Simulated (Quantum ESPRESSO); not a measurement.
# AlAs (F-43m): a volume series of phonon spectra

Wanted: mode Grüneisen parameters of AlAs and a free-energy fit over volumes.

Measurements to reproduce:
- heat capacity C_P per formula unit 45.8 J/mol/K and bulk modulus 77 GPa near room temperature (given in “High-Throughput Prediction of Finite-Temperature Properties using the Quasi-Harmonic Approximation”, 2016, arXiv:1603.06924)

Method: DFT PBE+D3(BJ), scalar-relativistic, plane waves, GBRV ultrasoft pseudopotentials, in Quantum ESPRESSO 7.5.

### Step 1. The starting structure

The structure is cubic, space group F-43m (No. 216). The conventional cell has a = 5.661 Å, b = 5.661 Å, c = 5.661 Å, α = 90.00°, β = 90.00°, γ = 90.00°. Al has 4 As at 2.45 Å nearest. As has 4 Al at 2.45 Å nearest. Farther neighbours are not listed.

### Step 2. A first coarse run

Before spending time, one coarse run tells the gap and the pressure of the starting cell.

Input file probe.in:

```
&control
   calculation = 'scf'
   prefix = 'x'
   outdir = './tmp'
   pseudo_dir = './pseudo'
   tprnfor = .true.
   tstress = .true.
   verbosity = 'high'
/
&system
   ibrav = 0
   nat = 2
   ntyp = 2
   ecutwfc = 40.0
   ecutrho = 240.0
   occupations = 'smearing'
   smearing = 'gaussian'
   degauss = 0.01
   vdw_corr = 'grimme-d3'
   dftd3_version = 4
   dftd3_threebody = .false.
/
&electrons
   conv_thr = 1.0d-07
   mixing_beta = 0.7
   electron_maxstep = 100
/
ATOMIC_SPECIES
 Al     26.9815  Al.upf
 As     74.9216  As.upf
CELL_PARAMETERS angstrom
     0.000000000    2.830400000    2.830400000
     2.830400000    0.000000000    2.830400000
     2.830400000    2.830400000    0.000000000
ATOMIC_POSITIONS crystal
 Al     0.000000000   0.000000000   0.000000000
 As     0.250000000   0.250000000   0.250000000
K_POINTS automatic
 6 6 6 0 0 0
```

Started as:

```bash
OMP_NUM_THREADS=1 mpirun -n 4 pw.x -nk 4 -in probe.in > probe.out
```

What it wrote:

```text
Program PWSCF v.7.5

     This program is part of the open-source Quantum ESPRESSO suite
     for quantum simulation of materials; please cite
         "P. Giannozzi et al., J. Phys.:Condens. Matter 21 395502 (2009);
         "P. Giannozzi et al., J. Phys.:Condens. Matter 29 465901 (2017);
         "P. Giannozzi et al., J. Chem. Phys. 152 154105 (2020);
     in publications or presentations arising from this work. More details at

     Message from routine setup:
     using ibrav=0 with symmetry is DISCOURAGED, use correct ibrav instead

     G-vector sticks info
     --------------------
     sticks:   dense  smooth     PW     G-vecs:    dense   smooth      PW
     Sum         955     637    199                19195    10417    1837

     Using Slab Decomposition

     bravais-lattice index     =            0
     lattice parameter (alat)  =       7.5642  a.u.
     unit-cell volume          =     306.0343 (a.u.)^3
     number of atoms/cell      =            2
     number of atomic types    =            2
     number of electrons       =         8.00
     number of Kohn-Sham states=            8
     kinetic-energy cutoff     =      40.0000  Ry
     charge density cutoff     =     240.0000  Ry
     scf convergence threshold =      1.0E-07
     mixing beta               =       0.7000
     number of iterations used =            8  plain     mixing
     Exchange-correlation= SLA  PW   PBE  PBE
                           (   1   4   3   4   0   0   0)

     celldm(1)=   7.564177  celldm(2)=   0.000000  celldm(3)=   0.000000
     celldm(4)=   0.000000  celldm(5)=   0.000000  celldm(6)=   0.000000

     crystal axes: (cart. coord. in units of alat)
               a(1) = (   0.000000   0.707107   0.707107 )
               a(2) = (   0.707107   0.000000   0.707107 )
               a(3) = (   0.707107   0.707107   0.000000 )

     reciprocal axes: (cart. coord. in units 2 pi/alat)
               b(1) = ( -0.707107  0.707107  0.707107 )
               b(2) = (  0.707107 -0.707107  0.707107 )
               b(3) = (  0.707107  0.707107 -0.707107 )

     PseudoPot. # 1 for Al read from file:
     ./pseudo/Al.upf
     Pseudo is Ultrasoft + core correction, Zval =  3.0
     Using radial grid of  893 points,  3 beta functions with:
                l(1) =   0
                l(2) =   1
                l(3) =   2
     Q(r) pseudized with  8 coefficients,  rinner =    0.900   0.900   0.900
                                                       0.900   0.900

     PseudoPot. # 2 for As read from file:
     ./pseudo/As.upf
     Pseudo is Ultrasoft + core correction, Zval =  5.0
     Using radial grid of  875 points,  6 beta functions with:
                l(1) =   0
                l(2) =   0
                l(3) =   1
                l(4) =   1
                l(5) =   2
                l(6) =   2
     Q(r) pseudized with  8 coefficients,  rinner =    1.300   1.300   1.300
                                                       1.300   1.300

     atomic species   valence    mass     pseudopotential
     Al                3.00    26.98150     Al( 1.00)
     As                5.00    74.92160     As( 1.00)

     24 Sym. Ops. (no inversion) found

                                    s                        frac. trans.

      isym =  1     identity

 cryst.   s( 1) = (     1          0          0      )
                  (     0          1          0      )
                  (     0          0          1      )

 cart.    s( 1) = (  1.0000000 -0.0000000  0.0000000 )
                  ( -0.0000000  1.0000000  0.0000000 )
                  ( -0.0000000  0.0000000  1.0000000 )

      isym =  2     180 deg rotation - cart. axis [0,0,1]

 cryst.   s( 2) = (     0          1         -1      )
                  (     1          0         -1      )
                  (     0          0         -1      )

 cart.    s( 2) = ( -1.0000000  0.0000000  0.0000000 )
                  (  0.0000000 -1.0000000  0.0000000 )
                  (  0.0000000 -0.0000000  1.0000000 )

      isym =  3     180 deg rotation - cart. axis [0,1,0]

 cryst.   s( 3) = (     0         -1          1      )
                  (     0         -1          0      )
                  (     1         -1          0      )

 cart.    s( 3) = ( -1.0000000 -0.0000000 -0.0000000 )
                  (  0.0000000  1.0000000 -0.0000000 )
                  (  0.0000000  0.0000000 -1.0000000 )

      isym =  4     180 deg rotation - cart. axis [1,0,0]

 cryst.   s( 4) = (    -1          0          0      )
                  (    -1          0          1      )
                  (    -1          1          0      )

 cart.    s( 4) = (  1.0000000  0.0000000 -0.0000000 )
                  ( -0.0000000 -1.0000000 -0.0000000 )
                  ( -0.0000000 -0.0000000 -1.0000000 )

      isym =  5     120 deg rotation - cart. axis [-1,-1,-1]

 cryst.   s( 5) = (     0          0          1      )
[...]
cart.    s( 5) = (  0.0000000  1.0000000 -0.0000000 )
[...]
isym =  6     120 deg rotation - cart. axis [-1,1,1]

 cryst.   s( 6) = (     1         -1          0      )
[...]
cart.    s( 6) = ( -0.0000000 -1.0000000 -0.0000000 )
[...]
isym =  7     120 deg rotation - cart. axis [1,1,-1]

 cryst.   s( 7) = (    -1          1          0      )
[...]
cart.    s( 7) = ( -0.0000000  1.0000000  0.0000000 )
[...]
isym =  8     120 deg rotation - cart. axis [1,-1,1]

 cryst.   s( 8) = (     0          0         -1      )
[...]
cart.    s( 8) = (  0.0000000 -1.0000000  0.0000000 )
[...]
isym =  9     120 deg rotation - cart. axis [1,1,1]

 cryst.   s( 9) = (     0          1          0      )
[...]
cart.    s( 9) = ( -0.0000000  0.0000000  1.0000000 )
[...]
isym = 10     120 deg rotation - cart. axis [-1,1,-1]

 cryst.   s(10) = (    -1          0          1      )
[...]
cart.    s(10) = (  0.0000000 -0.0000000  1.0000000 )
[...]
isym = 11     120 deg rotation - cart. axis [1,-1,-1]

 cryst.   s(11) = (     1          0         -1      )
[...]
cart.    s(11) = (  0.0000000  0.0000000 -1.0000000 )
[...]
isym = 12     120 deg rotation - cart. axis [-1,-1,1]

 cryst.   s(12) = (     0         -1          0      )
[...]
cart.    s(12) = ( -0.0000000 -0.0000000 -1.0000000 )
[...]
1.0000   1.0000   1.0000   1.0000   0.0000   0.0000   0.0000   0.0000

          k = 0.2357 0.2357-0.2357 (  1308 PWs)   bands (ev):

    -6.0534   0.3735   4.2142   4.2142   7.2309   9.7375   9.7375  12.3879

     occupation numbers
     1.0000   1.0000   1.0000   1.0000   0.0000   0.0000   0.0000   0.0000

          k =-0.3536-0.3536 0.3536 (  1308 PWs)   bands (ev):

    -5.5773  -0.7114   4.0512   4.0512   7.0047   9.5563   9.5563  12.6557

     occupation numbers
     1.0000   1.0000   1.0000   1.0000   0.0000   0.0000   0.0000   0.0000

          k = 0.2357 0.0000-0.0000 (  1311 PWs)   bands (ev):

    -6.6443   2.8735   4.0939   4.0939   8.1513   8.8040  10.4939  10.4939

     occupation numbers
     1.0000   1.0000   1.0000   1.0000   0.0000   0.0000   0.0000   0.0000

          k = 0.3536 0.1179-0.1179 (  1315 PWs)   bands (ev):

    -6.0882   1.0255   3.4443   3.6446   7.9578   9.3800  10.4400  11.0971

     occupation numbers
     1.0000   1.0000   1.0000   1.0000   0.0000   0.0000   0.0000   0.0000

          k =-0.2357-0.4714 0.4714 (  1310 PWs)   bands (ev):

    -5.4699  -0.4028   2.7588   3.6095   7.8380   9.6572  10.6608  12.0124

     occupation numbers
     1.0000   1.0000   1.0000   1.0000   0.0000   0.0000   0.0000   0.0000

          k =-0.1179-0.3536 0.3536 (  1315 PWs)   bands (ev):

    -5.6393  -0.0502   2.5513   3.9945   8.1522   9.7478  10.3233  12.3350

     occupation numbers
     1.0000   1.0000   1.0000   1.0000   0.0000   0.0000   0.0000   0.0000

          k = 0.0000-0.2357 0.2357 (  1313 PWs)   bands (ev):

[...]
occupation numbers
[...]
k = 0.4714 0.0000-0.0000 (  1299 PWs)   bands (ev):

[...]
occupation numbers
[...]
k =-0.1179-0.5893 0.5893 (  1300 PWs)   bands (ev):

[...]
occupation numbers
[...]
k =-0.0000-0.4714 0.4714 (  1316 PWs)   bands (ev):

[...]
occupation numbers
[...]
k =-0.7071 0.0000 0.0000 (  1298 PWs)   bands (ev):

    -5.0239  -0.5695   2.6938   2.6938   6.3118   7.1610  15.2148  15.2148

     occupation numbers
     1.0000   1.0000   1.0000   1.0000   0.0000   0.0000   0.0000   0.0000

          k =-0.2357-0.4714 0.7071 (  1300 PWs)   bands (ev):

    -5.5246   0.2254   2.1472   3.2234   8.5507   9.4184  10.0344  12.8105

     occupation numbers
     1.0000   1.0000   1.0000   1.0000   0.0000   0.0000   0.0000   0.0000

          k =-0.1179-0.3536 0.5893 (  1302 PWs)   bands (ev):

    -5.1613  -0.2643   1.6954   2.8417   8.8181   9.4601  11.5820  12.3012

     occupation numbers
     1.0000   1.0000   1.0000   1.0000   0.0000   0.0000   0.0000   0.0000

          k =-0.7071 0.2357 0.0000 (  1300 PWs)   bands (ev):

    -4.9993  -0.3342   1.9340   2.1746   8.0555   8.9837  12.0141  12.7022

     occupation numbers
     1.0000   1.0000   1.0000   1.0000   0.0000   0.0000   0.0000   0.0000

     the Fermi energy is     5.6640 ev

!    total energy              =     -47.09602490 Ry
     estimated scf accuracy    <       0.00000001 Ry
     smearing contrib. (-TS)   =      -0.00000000 Ry
     internal energy E=F+TS    =     -47.09602490 Ry

     The total energy is F=E-TS. E is the sum of the following terms:
     one-electron contribution =       4.03900158 Ry
     hartree contribution      =       1.63537481 Ry
     xc contribution           =     -35.90249084 Ry
     ewald contribution        =     -16.82128693 Ry
     DFT-D3 Dispersion         =      -0.04662352 Ry

     convergence has been achieved in   6 iterations

     Forces acting on atoms (cartesian axes, Ry/au):

     atom    1 type  1   force =     0.00000000    0.00000000   -0.00000000
     atom    2 type  2   force =    -0.00000000   -0.00000000    0.00000000
     The non-local contrib.  to forces
     atom    1 type  1   force =    -0.00000000    0.00000000   -0.00000000
     atom    2 type  2   force =    -0.00000000   -0.00000000    0.00000000
     The ionic contribution  to forces
     atom    1 type  1   force =     0.00000000    0.00000000    0.00000000
     atom    2 type  2   force =     0.00000000   -0.00000000    0.00000000
     The local contribution  to forces
     atom    1 type  1   force =     0.00000000   -0.00000000    0.00000000
     atom    2 type  2   force =    -0.00000000   -0.00000000   -0.00000000
     The core correction contribution to forces
     atom    1 type  1   force =    -0.00000000   -0.00000000   -0.00000000
     atom    2 type  2   force =    -0.00000000    0.00000000   -0.00000000
     The Hubbard contrib.    to forces
     atom    1 type  1   force =     0.00000000    0.00000000    0.00000000
     atom    2 type  2   force =     0.00000000    0.00000000    0.00000000
     The SCF correction term to forces
     atom    1 type  1   force =    -0.00000000    0.00000000    0.00000000
     atom    2 type  2   force =     0.00000000   -0.00000000    0.00000000

     DFT-D3 dispersion contribution to forces:
     atom    1 type  1   force =     0.00000000   -0.00000000    0.00000000
     atom    2 type  2   force =    -0.00000000    0.00000000   -0.00000000

     Total force =     0.000000     Total SCF correction =     0.000000

     DFT-D3 dispersion Force =     0.000000

     Computing stress (Cartesian axis) and pressure

          total   stress  (Ry/bohr**3)                   (kbar)     P=        3.89
   0.00002644   0.00000000  -0.00000000            3.89        0.00       -0.00
   0.00000000   0.00002644   0.00000000            0.00        3.89        0.00
  -0.00000000   0.00000000   0.00002644           -0.00        0.00        3.89

     kinetic stress (kbar)   1970.84     -0.00     -0.00
                               -0.00   1970.84      0.00
                               -0.00      0.00   1970.84

     local   stress (kbar)   3951.21      0.00      0.00
                                0.00   3951.21      0.00
                                0.00      0.00   3951.21

     nonloc. stress (kbar)  -2369.68     -0.00     -0.00
                                0.00  -2369.68      0.00
                               -0.00      0.00  -2369.68

     hartree stress (kbar)    262.03     -0.00      0.00
                               -0.00    262.03      0.00
                                0.00      0.00    262.03

     exc-cor stress (kbar)  13558.61      0.00     -0.00
                                0.00  13558.61     -0.00
                               -0.00     -0.00  13558.61

     corecor stress (kbar) -14649.55      0.00      0.00
                                0.00 -14649.55      0.00
                                0.00      0.00 -14649.55

     ewald   stress (kbar)  -2695.23      0.00      0.00
                                0.00  -2695.23      0.00
                                0.00      0.00  -2695.23

     hubbard stress (kbar)      0.00      0.00      0.00
                                0.00      0.00      0.00
                                0.00      0.00      0.00

     DFT-D   stress (kbar)    -24.34      0.00     -0.00
[...]
XDM     stress (kbar)      0.00      0.00      0.00
[...]
dft-nl  stress (kbar)      0.00      0.00      0.00
                                0.00      0.00      0.00
                                0.00      0.00      0.00

     TS-vdW  stress (kbar)      0.00      0.00      0.00
                                0.00      0.00      0.00
                                0.00      0.00      0.00

     MDB     stress (kbar)      0.00      0.00      0.00
                                0.00      0.00      0.00
                                0.00      0.00      0.00

     3D-RISM stress (kbar)      0.00      0.00      0.00
                                0.00      0.00      0.00
                                0.00      0.00      0.00

     Writing all to output data dir ./tmp/x.save/ :
     XML data file, charge density, pseudopotentials, collected wavefunctions

   JOB DONE.
```

Wall time 2.8 s (4 MPI ranks of Arm Neoverse N1, shared host); 11 s of CPU time.

This step gave:

```yaml
volume_per_atom: 22.67 Å³
pressure: 0.389 GPa
gap_on_the_k_mesh: 1.426 eV
```

The start is under 0.39 GPa at this level and looks like an insulator or semiconductor on this mesh.

(Part 1 of 9 ends here.)

[Logs are printed without paths, hosts, clocks, repeated set-up lines and the standing remarks that a program may print on its own settings, such as how far it seeks lower states.]

[Hosts, paths, dates, database ids (printed as entryN), source tags and the programs' standing remarks are cut or masked in the printed files.]

[A step with changed settings may run another functional than the one named; its input shows which.]

[Of the runs on displaced cells, only some may be shown.]
